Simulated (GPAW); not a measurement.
## Local fields in the dielectric function of NbInO4 (P2/c)

What do local fields and a kernel do to the response of NbInO4 (P2/c)?

Main program and level: GPAW 26.7.0; LDA and many-body steps on it, plane waves.

### Step 1. Starting point

The structure is monoclinic, space group P2/c (No. 13). The conventional cell has a = 4.835 Å, b = 5.771 Å, c = 5.144 Å, α = 90.00°, β = 91.13°, γ = 90.00°. Nearest to Nb lie 6 O at 1.88 to 2.15 Å. Nearest to In lie 6 O at 2.10 to 2.23 Å. Nearest to O lie 1 Nb at 1.88 Å and 2 In at 2.15 to 2.23 Å. Nearest to O lie 2 Nb at 1.98 to 2.15 Å and 1 In at 2.10 Å. Farther neighbours and most contacts between anions are not listed.

Coordinates:

```cif
data_structure
_symmetry_space_group_name_H-M 'P2/c'
_symmetry_Int_Tables_number 13
_cell_length_a 4.8355
_cell_length_b 5.7709
_cell_length_c 5.1440
_cell_angle_alpha 90.000
_cell_angle_beta 91.130
_cell_angle_gamma 90.000
_cell_volume 143.52
loop_
_atom_site_label
_atom_site_type_symbol
_atom_site_symmetry_multiplicity
_atom_site_Wyckoff_symbol
_atom_site_fract_x
_atom_site_fract_y
_atom_site_fract_z
_atom_site_occupancy
Nb1 Nb 2 e 0.00000 0.17790 0.25000 1
In1 In 2 f 0.50000 0.68250 0.25000 1
O1 O 4 g 0.26000 0.61800 0.90100 1
O2 O 4 g 0.21700 0.89800 0.43800 1
```

The cell and positions come from the Crystallography Open Database and are kept as given unless a step says otherwise.

### Step 2. Empty states on the mesh, 6×4×6 mesh, 190 bands

This step: GPAW 26.7.0; DFT, LDA, plane waves, PAW.

The sums over transitions need many empty states on a uniform mesh; this step solves for them.

run.py

```python
import json
import numpy as np
from gpaw.mpi import world
from gpaw import GPAW

calc = GPAW('gs.gpw').fixed_density(kpts={'size': (6, 4, 6), 'gamma': True},
    nbands=221,
    convergence={'bands': 190},
    txt='nscf.txt')
calc.write('full.gpw', mode='all')
res = {}
kpts = calc.get_ibz_k_points()
res['kpts'] = kpts
res['eigenvalues'] = [calc.get_eigenvalues(kpt=k) for k in range(len(kpts))]
res['n_electrons'] = calc.get_number_of_electrons()

if world.rank == 0:
    with open('result.json', 'w') as f:
        json.dump(res, f, default=lambda x: x.tolist())
```

On the command line:

```console
> mpirun -n 4 gpaw python run.py
```

Numbers of over 12 decimals in the logs are rounded to 6 here.

What it wrote:

```text
Diagonalizing LCAO Hamiltonian
Converting LCAO to pw mode
convergence criteria:
- Maximum integral of absolute [eigenst]ate change: 4e-08 eV^2 / valence electron
maximum number of iterations: 100

SCF iterations
|iter     |     time |      energy | eigst |  dens |
|iter:   1|  |             | +3.74 |       |
|iter:   2|  |             | +2.48 |       |
|iter:   3|  |             | +1.36 |       |
[...]
|iter:  12|  |             | -6.29 |       |
|iter:  13|  |             | -7.02 |       |
|iter:  14|  |             | -7.41c|       |
SCF steps: 14
  __  _  _
 | _ |_)|_||  |
 |__||  | ||/\| - 26.7.0

Input parameters:
  mode=PW(ecut=600.0),
  convergence={'bands': 190},
  gpts=array([28, 35, 30]),
  kpts=MonkhorstPack(size=(6, 4, 6), gamma=True),
  maxiter=100,
  nbands=221,
  occupations=Occupations(name='fermi-dirac', width=0.001, fixmagmom=False),
  parallel={},
  xc=XC(name='LDA')
# Writing to full.gpw (mode='all')
  [... matrices ...]
```

Wall time 5.9 min (4 MPI ranks of AMD EPYC 9R14 (Zen 4), shared host); peak memory 2.7 GiB.

This step gave:

| Property | Result |
| --- | --- |
| gap | 3.208 eV |
| k of the valence top | 0.3333, 0, -0.3333 |
| k of the conduction bottom | 0.1667, 0, 0.5 |
| least direct gap | 3.351 eV |
| k points computed | 76 |
| lowest point of the top converged band, above the valence top | 50.4948 eV |

On this mesh the gap is 3.208 eV.

### Step 3. RPA response

The response function is computed on a frequency grid, with local fields up to the given cutoff.

This step: linear response, RPA, on LDA, plane waves, PAW.

run.py

```python
import json
import numpy as np
from gpaw.mpi import world
from gpaw.response.df import DielectricFunction

df = DielectricFunction('full.gpw',
    ecut=50,
    nbands=190,
    eta=0.2,
    frequencies={'type': 'nonlinear', 'domega0': 0.05, 'omega2': 10.0},
    intraband=False,
    txt='df.txt')
res = {'optical': {}, 'eels': []}
for d in 'xyz':
    y0, y = df.get_dielectric_function(direction=d, xc='RPA', filename=None)
    res['optical'][d] = [y0.real, y0.imag, y.real, y.imag]
res['w'] = df.get_frequencies()
for q_c in [[0.1666666667, 0, 0], [0.5, 0, 0], [0.8333333333, 0, 0], [1.1666666667, 0, 0]]:
    res['eels'].append(df.get_eels_spectrum(q_c=q_c, xc='RPA', filename=None))

if world.rank == 0:
    with open('result.json', 'w') as f:
        json.dump(res, f, default=lambda x: x.tolist())
```

On the command line:

```console
> mpirun -n 4 gpaw python run.py
```

What it wrote:

```text
Using integrator: PointIntegrator
NonLinearFrequencyDescriptor(from 0.000 to 107.066 eV, 395 points)
Nonperiodic BCs:  [False False False]
Using integrator: PointIntegrator
NonLinearFrequencyDescriptor(from 0.000 to 107.066 eV, 395 points)
Nonperiodic BCs:  [False False False]

Calculating chi0 body with:
    Ground state adapter containing:
    Number of spins: 1
    Number of kpoints: 144
    Number of irreducible kpoints: 76
    Number of completely occupied states: 50
    Number of partially occupied states: 50
    Occupied states memory: 22.430419921875 M / cpu

    Linear response parametrization:
    q_c: [0.0, 0.0, 0.0]
    Number of frequency points: 395
    Planewave cutoff: 50.0
    Number of bands: 190
    Number of planewaves: 119
    Broadening (eta): 0.2
    comm.size: 4
    kncomm.size: 4
    blockcomm.size: 1

    Memory estimate of potentially large arrays:
        chi0_wGG: 85.351486 M / cpu
Integrating chi0 body.

Symmetries of q_c:
    Direct symmetries (Uq -> q): 2
    Indirect symmetries (TUq -> q): 0
In total 2 allowed symmetries.

  [... matrices ...]
76 groups of equivalent kpoints. 47.222222% reduction.

Integral kind: spectral function

Calculating chi0 optical extensions with:
    Ground state adapter containing:
    Number of spins: 1
    Number of kpoints: 144
    Number of irreducible kpoints: 76
    Number of completely occupied states: 50
    Number of partially occupied states: 50
    Occupied states memory: 22.430419921875 M / cpu

    Linear response parametrization:
    Number of frequency points: 395
    Planewave cutoff: 50.0
    Number of bands: 190
    Number of planewaves: 119
    Broadening (eta): 0.2
Integrating chi0 head and wings.

Symmetries of q_c:
    Direct symmetries (Uq -> q): 2
    Indirect symmetries (TUq -> q): 0
In total 2 allowed symmetries.

  [... matrices ...]
76 groups of equivalent kpoints. 47.222222% reduction.

Integral kind: spectral function wings

Calculating chi0 body with:
    Ground state adapter containing:
    Number of spins: 1
    Number of kpoints: 144
    Number of irreducible kpoints: 76
    Number of completely occupied states: 50
    Number of partially occupied states: 50
    Occupied states memory: 22.430419921875 M / cpu

    Linear response parametrization:
    q_c: [0.1666666667, 0.0, 0.0]
    Number of frequency points: 395
    Planewave cutoff: 50.0
    Number of bands: 190
    Number of planewaves: 115
    Broadening (eta): 0.2
    comm.size: 4
    kncomm.size: 4
    blockcomm.size: 1

    Memory estimate of potentially large arrays:
        chi0_wGG: 79.710007 M / cpu
Integrating chi0 body.

Symmetries of q_c:
    Direct symmetries (Uq -> q): 1
    Indirect symmetries (TUq -> q): 0
In total 1 allowed symmetries.

  [... matrices ...]
144 groups of equivalent kpoints. 0.0% reduction.

Integral kind: spectral function

[... 3 further calls ...]
```

Wall time 5.1 min (4 MPI ranks); peak memory 2.8 GiB; 20 min of CPU time.

Numbers from this step:

```
ε at zero frequency           : 4.988
the same without local fields : 5.410
```

The static value is 4.99.

The ε₂ has structure finer than the step of the table below, so its rows give means over 2 eV, whole bins alone (the curve runs from 0 to 39.8 eV). Peaks (eV: height): xx, no local fields 4.6: 8.26, 34.8: 1.46; xx, local fields 5.0: 5.48; yy, no local fields 4.6: 5.93, 9.4: 4.28, 34.8: 1.53; yy, local fields 6.0: 4.67, 8.2: 4.33; zz, no local fields 5.2: 7.22, 34.8: 1.48.

RPA, broadening 0.2 eV. Table of ε₂ by photon energy; means over each step:

| photon energy (eV) | xx, no local fields | xx, local fields | yy, no local fields | yy, local fields | zz, no local fields | zz, local fields |
| --- | --- | --- | --- | --- | --- | --- |
| 2 | 0.185 | 0.137 | 0.137 | 0.113 | 0.154 | 0.142 |
| 4 | 4.53 | 2.91 | 3.15 | 2.40 | 3.29 | 2.94 |
| 6 | 4.70 | 4.72 | 4.63 | 4.37 | 5.54 | 5.24 |
| 8 | 3.74 | 3.70 | 3.87 | 3.94 | 4.41 | 4.41 |
| 10 | 3.67 | 3.69 | 3.62 | 3.59 | 3.49 | 3.45 |
| 12 | 2.06 | 2.18 | 2.21 | 2.13 | 2.06 | 1.96 |
| 14 | 1.98 | 1.69 | 1.86 | 1.64 | 1.82 | 1.57 |
| 16 | 1.67 | 1.46 | 1.78 | 1.54 | 1.76 | 1.55 |
| 18 | 1.24 | 1.05 | 1.28 | 1.15 | 1.31 | 1.17 |
| 20 | 1.32 | 1.03 | 1.35 | 1.12 | 1.33 | 1.14 |
| 22 | 0.960 | 0.879 | 1.03 | 0.915 | 0.949 | 0.914 |
| 24 | 0.745 | 0.690 | 0.765 | 0.741 | 0.758 | 0.745 |
| 26 | 0.610 | 0.584 | 0.580 | 0.560 | 0.551 | 0.537 |
| 28 | 0.525 | 0.498 | 0.464 | 0.431 | 0.439 | 0.420 |
| 30 | 0.418 | 0.399 | 0.409 | 0.367 | 0.416 | 0.382 |
| 32 | 0.387 | 0.334 | 0.408 | 0.330 | 0.402 | 0.339 |
| 34 | 0.865 | 0.333 | 1.04 | 0.348 | 0.979 | 0.344 |
| 36 | 0.750 | 0.413 | 0.754 | 0.465 | 0.676 | 0.490 |
| 38 | 0.592 | 0.434 | 0.533 | 0.478 | 0.580 | 0.472 |

Optical limit, local fields. Loss function against energy loss; read off at these points:

| energy loss (eV) | xx | yy | zz |
| --- | --- | --- | --- |
| 0.0 | 0 | 0 | 0 |
| 2.0 | 0.00376 | 0.00354 | 0.00363 |
| 4.0 | 0.0446 | 0.0375 | 0.0407 |
| 6.0 | 0.151 | 0.135 | 0.132 |
| 8.0 | 0.199 | 0.163 | 0.183 |
| 10.0 | 0.230 | 0.267 | 0.298 |
| 12.0 | 0.447 | 0.468 | 0.515 |
| 14.0 | 0.563 | 0.538 | 0.567 |
| 16.0 | 0.636 | 0.595 | 0.586 |
| 18.0 | 0.817 | 0.726 | 0.750 |
| 20.0 | 0.762 | 0.733 | 0.696 |
| 22.0 | 0.920 | 0.899 | 0.938 |
| 24.0 | 1.05 | 1.06 | 1.07 |
| 24.8 | 0.929 | 1.05 | 1.14 |
| 26.0 | 0.906 | 1.03 | 1.09 |
| 28.0 | 0.827 | 0.838 | 0.818 |
| 30.0 | 0.697 | 0.631 | 0.650 |
| 32.0 | 0.536 | 0.474 | 0.505 |
| 34.0 | 0.411 | 0.394 | 0.411 |
| 36.0 | 0.386 | 0.395 | 0.450 |
| 37.0 | 0.524 | 0.558 | 0.593 |
| 38.0 | 0.469 | 0.576 | 0.552 |

The -Im 1/eps(q) has structure finer than the step of the table below, so its rows give means over 2.5 eV, whole bins alone (the curve runs from 0 to 39.8 eV). Peaks (eV: height): q = 0.217 1/A 17.80: 0.841, 23.80: 0.986, 37.00: 0.552; q = 0.650 1/A 17.60: 0.761, 24.20: 0.872; q = 1.083 1/A 17.00: 0.597, 27.40: 0.687, 37.00: 0.644.

RPA, local fields; q along the first reciprocal vector. The -Im 1/eps(q) by energy loss; means over each step:

| energy loss (eV) | q = 0.217 1/A | q = 0.650 1/A | q = 1.083 1/A | q = 1.516 1/A |
| --- | --- | --- | --- | --- |
| 2.5 | 0.00742 | 0.00511 | 0.00355 | 0.00252 |
| 5.0 | 0.0867 | 0.0587 | 0.0356 | 0.0267 |
| 7.5 | 0.184 | 0.135 | 0.0830 | 0.0596 |
| 10.0 | 0.238 | 0.188 | 0.132 | 0.0882 |
| 12.5 | 0.473 | 0.399 | 0.274 | 0.159 |
| 15.0 | 0.587 | 0.568 | 0.479 | 0.315 |
| 17.5 | 0.782 | 0.710 | 0.566 | 0.391 |
| 20.0 | 0.726 | 0.607 | 0.471 | 0.364 |
| 22.5 | 0.875 | 0.728 | 0.562 | 0.420 |
| 25.0 | 0.895 | 0.812 | 0.637 | 0.476 |
| 27.5 | 0.805 | 0.787 | 0.662 | 0.487 |
| 30.0 | 0.688 | 0.685 | 0.637 | 0.515 |
| 32.5 | 0.491 | 0.521 | 0.535 | 0.506 |
| 35.0 | 0.421 | 0.453 | 0.492 | 0.516 |
| 37.5 | 0.519 | 0.576 | 0.618 | 0.623 |

### Step 4. ALDA response

This step: linear response, ALDA, on LDA, plane waves, PAW.

run.py: that of step 3 with these lines changed.

```diff
@@ -14,7 +14,7 @@
 for d in 'xyz':
-    y0, y = df.get_dielectric_function(direction=d, xc='RPA', filename=None)
+    y0, y = df.get_dielectric_function(direction=d, xc='ALDA', filename=None)
     res['optical'][d] = [y0.real, y0.imag, y.real, y.imag]
 res['w'] = df.get_frequencies()
-for q_c in [[0.1666666667, 0, 0], [0.5, 0, 0], [0.8333333333, 0, 0], [1.1666666667, 0, 0]]:
-    res['eels'].append(df.get_eels_spectrum(q_c=q_c, xc='RPA', filename=None))
+for q_c in [[0.8333333333, 0, 0]]:
+    res['eels'].append(df.get_eels_spectrum(q_c=q_c, xc='ALDA', filename=None))
```

On the command line:

```console
> mpirun -n 4 gpaw python run.py
```

What it wrote:

```text
Using integrator: PointIntegrator
NonLinearFrequencyDescriptor(from 0.000 to 107.066 eV, 395 points)
Nonperiodic BCs:  [False False False]
Using integrator: PointIntegrator
NonLinearFrequencyDescriptor(from 0.000 to 107.066 eV, 395 points)
Nonperiodic BCs:  [False False False]

Calculating chi0 body with:
    Ground state adapter containing:
    Number of spins: 1
    Number of kpoints: 144
    Number of irreducible kpoints: 76
    Number of completely occupied states: 50
    Number of partially occupied states: 50
    Occupied states memory: 22.430419921875 M / cpu

    Linear response parametrization:
    q_c: [0.0, 0.0, 0.0]
    Number of frequency points: 395
    Planewave cutoff: 50.0
    Number of bands: 190
    Number of planewaves: 119
    Broadening (eta): 0.2
    comm.size: 4
    kncomm.size: 4
    blockcomm.size: 1

    Memory estimate of potentially large arrays:
        chi0_wGG: 85.351486 M / cpu
Integrating chi0 body.

Symmetries of q_c:
    Direct symmetries (Uq -> q): 2
    Indirect symmetries (TUq -> q): 0
In total 2 allowed symmetries.

  [... matrices ...]
76 groups of equivalent kpoints. 47.222222% reduction.

Integral kind: spectral function

Calculating chi0 optical extensions with:
    Ground state adapter containing:
    Number of spins: 1
    Number of kpoints: 144
    Number of irreducible kpoints: 76
    Number of completely occupied states: 50
    Number of partially occupied states: 50
    Occupied states memory: 22.430419921875 M / cpu

    Linear response parametrization:
    Number of frequency points: 395
    Planewave cutoff: 50.0
    Number of bands: 190
    Number of planewaves: 119
    Broadening (eta): 0.2
Integrating chi0 head and wings.

Symmetries of q_c:
    Direct symmetries (Uq -> q): 2
    Indirect symmetries (TUq -> q): 0
[...]
In total: 1.000000 of the surface norm square is covered on average
      In total: 1.000000 of the surface norm square could be covered on average

[...]
(4,-2)  0.00000000  0.00000000  yes
      (4,-1)  0.00000000  0.00000000  yes
[...]
[... further lines of this kind ...]
[...]
Calculating ALDA kernel
Calculating f(G)
    Calculating PAW corrections

[...]
Calculating ALDA kernel
Calculating f(G)
    Calculating PAW corrections

[...]
[... matrices ...]

Calculating chi0 body with:
    Ground state adapter containing:
    Number of spins: 1
    Number of kpoints: 144
    Number of irreducible kpoints: 76
    Number of completely occupied states: 50
    Number of partially occupied states: 50
    Occupied states memory: 22.430419921875 M / cpu

    Linear response parametrization:
    q_c: [0.8333333333, 0.0, 0.0]
    Number of frequency points: 395
    Planewave cutoff: 50.0
    Number of bands: 190
    Number of planewaves: 115
    Broadening (eta): 0.2
    comm.size: 4
    kncomm.size: 4
    blockcomm.size: 1

    Memory estimate of potentially large arrays:
        chi0_wGG: 79.710007 M / cpu
Integrating chi0 body.

Symmetries of q_c:
    Direct symmetries (Uq -> q): 1
    Indirect symmetries (TUq -> q): 0
In total 1 allowed symmetries.

  [... matrices ...]
144 groups of equivalent kpoints. 0.0% reduction.

Integral kind: spectral function

Calculating ALDA kernel
Calculating f(G)
    Calculating PAW corrections

[...]
RSHE of atom 2
      (l,m)   max weight  avg weight  included
      In total: 1.000000 of the surface norm square is covered on average
      In total: 1.000000 of the surface norm square could be covered on average

    RSHE of atom 3
      (l,m)   max weight  avg weight  included
      In total: 1.000000 of the surface norm square is covered on average
      In total: 1.000000 of the surface norm square could be covered on average

[... further lines of this kind ...]
[... further lines of this kind ...]
[... further lines of this kind ...]
[... further lines of this kind ...]
```

Elapsed: 2.8 min, on 4 MPI ranks; peak memory 2.9 GiB; 11 min of CPU time.

Numbers from this step:

```
ε at zero frequency           : 5.056
the same without local fields : 5.410
```

The static value is 5.06.

### Step 5. RPA response, local-field cutoff (6×4×6 mesh, 190 bands, screening to 15 eV, broadening 0.2 eV)

This step: linear response, RPA, on LDA, plane waves, PAW.

run.py: that of step 4 with these lines changed.

```diff
@@ -6,3 +6,3 @@
 df = DielectricFunction('full.gpw',
-    ecut=50,
+    ecut=15,
     nbands=190,
@@ -14,3 +14,3 @@
 for d in 'xyz':
-    y0, y = df.get_dielectric_function(direction=d, xc='ALDA', filename=None)
+    y0, y = df.get_dielectric_function(direction=d, xc='RPA', filename=None)
     res['optical'][d] = [y0.real, y0.imag, y.real, y.imag]
@@ -18,3 +18,3 @@
 for q_c in [[0.8333333333, 0, 0]]:
-    res['eels'].append(df.get_eels_spectrum(q_c=q_c, xc='ALDA', filename=None))
+    res['eels'].append(df.get_eels_spectrum(q_c=q_c, xc='RPA', filename=None))
```

On the command line:

```console
> mpirun -n 4 gpaw python run.py
```

What it wrote:

```text
Using integrator: PointIntegrator
NonLinearFrequencyDescriptor(from 0.000 to 107.066 eV, 395 points)
Nonperiodic BCs:  [False False False]
Using integrator: PointIntegrator
NonLinearFrequencyDescriptor(from 0.000 to 107.066 eV, 395 points)
Nonperiodic BCs:  [False False False]

Calculating chi0 body with:
    Ground state adapter containing:
    Number of spins: 1
    Number of kpoints: 144
    Number of irreducible kpoints: 76
    Number of completely occupied states: 50
    Number of partially occupied states: 50
    Occupied states memory: 22.430419921875 M / cpu

    Linear response parametrization:
    q_c: [0.0, 0.0, 0.0]
    Number of frequency points: 395
    Planewave cutoff: 15.0
    Number of bands: 190
    Number of planewaves: 19
    Broadening (eta): 0.2
    comm.size: 4
    kncomm.size: 4
    blockcomm.size: 1

    Memory estimate of potentially large arrays:
        chi0_wGG: 2.175827 M / cpu
Integrating chi0 body.

Symmetries of q_c:
    Direct symmetries (Uq -> q): 2
    Indirect symmetries (TUq -> q): 0
In total 2 allowed symmetries.

  [... matrices ...]
76 groups of equivalent kpoints. 47.222222% reduction.

Integral kind: spectral function

Calculating chi0 optical extensions with:
    Ground state adapter containing:
    Number of spins: 1
    Number of kpoints: 144
    Number of irreducible kpoints: 76
    Number of completely occupied states: 50
    Number of partially occupied states: 50
    Occupied states memory: 22.430419921875 M / cpu

    Linear response parametrization:
    Number of frequency points: 395
    Planewave cutoff: 15.0
    Number of bands: 190
    Number of planewaves: 19
    Broadening (eta): 0.2
Integrating chi0 head and wings.

Symmetries of q_c:
    Direct symmetries (Uq -> q): 2
    Indirect symmetries (TUq -> q): 0
In total 2 allowed symmetries.

  [... matrices ...]
76 groups of equivalent kpoints. 47.222222% reduction.

Integral kind: spectral function wings

Calculating chi0 body with:
    Ground state adapter containing:
    Number of spins: 1
    Number of kpoints: 144
    Number of irreducible kpoints: 76
    Number of completely occupied states: 50
    Number of partially occupied states: 50
    Occupied states memory: 22.430419921875 M / cpu

    Linear response parametrization:
    q_c: [0.8333333333, 0.0, 0.0]
    Number of frequency points: 395
    Planewave cutoff: 15.0
    Number of bands: 190
    Number of planewaves: 23
    Broadening (eta): 0.2
    comm.size: 4
    kncomm.size: 4
    blockcomm.size: 1

    Memory estimate of potentially large arrays:
        chi0_wGG: 3.188400 M / cpu
Integrating chi0 body.

Symmetries of q_c:
    Direct symmetries (Uq -> q): 1
    Indirect symmetries (TUq -> q): 0
In total 1 allowed symmetries.

  [... matrices ...]
144 groups of equivalent kpoints. 0.0% reduction.

Integral kind: spectral function
```

Wall time 2.4 min (4 MPI ranks); peak memory 2.3 GiB; 9.7 min of CPU time.

Numbers from this step:

* ε at zero frequency: 5.151
* the same without local fields: 5.410

The static value is 5.15.

### Step 6. RPA response, fewer bands (6×4×6 mesh, 52 bands, screening to 50 eV, broadening 0.2 eV)

run.py: that of step 5 with these lines changed.

```diff
@@ -6,4 +6,4 @@
 df = DielectricFunction('full.gpw',
-    ecut=15,
-    nbands=190,
+    ecut=50,
+    nbands=52,
     eta=0.2,
@@ -17,3 +17,3 @@
 res['w'] = df.get_frequencies()
-for q_c in [[0.8333333333, 0, 0]]:
+for q_c in []:
     res['eels'].append(df.get_eels_spectrum(q_c=q_c, xc='RPA', filename=None))
```

On the command line:

```console
> mpirun -n 4 gpaw python run.py
```

What it wrote:

```text
Using integrator: PointIntegrator
NonLinearFrequencyDescriptor(from 0.000 to 58.623 eV, 343 points)
Nonperiodic BCs:  [False False False]
Using integrator: PointIntegrator
NonLinearFrequencyDescriptor(from 0.000 to 58.623 eV, 343 points)
Nonperiodic BCs:  [False False False]

Calculating chi0 body with:
    Ground state adapter containing:
    Number of spins: 1
    Number of kpoints: 144
    Number of irreducible kpoints: 76
    Number of completely occupied states: 50
    Number of partially occupied states: 50
    Occupied states memory: 22.430419921875 M / cpu

[...]
Number of spins: 1
    Number of kpoints: 144
    Number of irreducible kpoints: 76
    Number of completely occupied states: 50
    Number of partially occupied states: 50
    Occupied states memory: 22.430419921875 M / cpu

    Linear response parametrization:
    Number of frequency points: 343
    Planewave cutoff: 50.0
    Number of bands: 52
    Number of planewaves: 119
    Broadening (eta): 0.2
Integrating chi0 head and wings.

Symmetries of q_c:
    Direct symmetries (Uq -> q): 2
    Indirect symmetries (TUq -> q): 0
In total 2 allowed symmetries.

  [... matrices ...]
76 groups of equivalent kpoints. 47.222222% reduction.

Integral kind: spectral function wings
```

It took 12 s on 4 MPI ranks; peak memory 2.2 GiB; 48 s of CPU time.

Numbers from this step:

| Property | Result |
| --- | --- |
| ε at zero frequency | 2.109 |
| the same without local fields | 2.167 |

(Continued in part 2 of 2.)

[Paths, hosts, dates, memory and timing lines, banners, echoed tables and standing remarks are left out of the program output.]

[Logs are printed without paths, hosts, clocks, repeated set-up lines and the standing remarks that a program may print on its own settings, such as how far it seeks lower states.]

[Runs of the session that timed out or met a known fault of the program may be left out.]

[Hosts, paths, dates, database ids (printed as entryN), source tags and the programs' standing remarks are cut or masked in the printed files.]
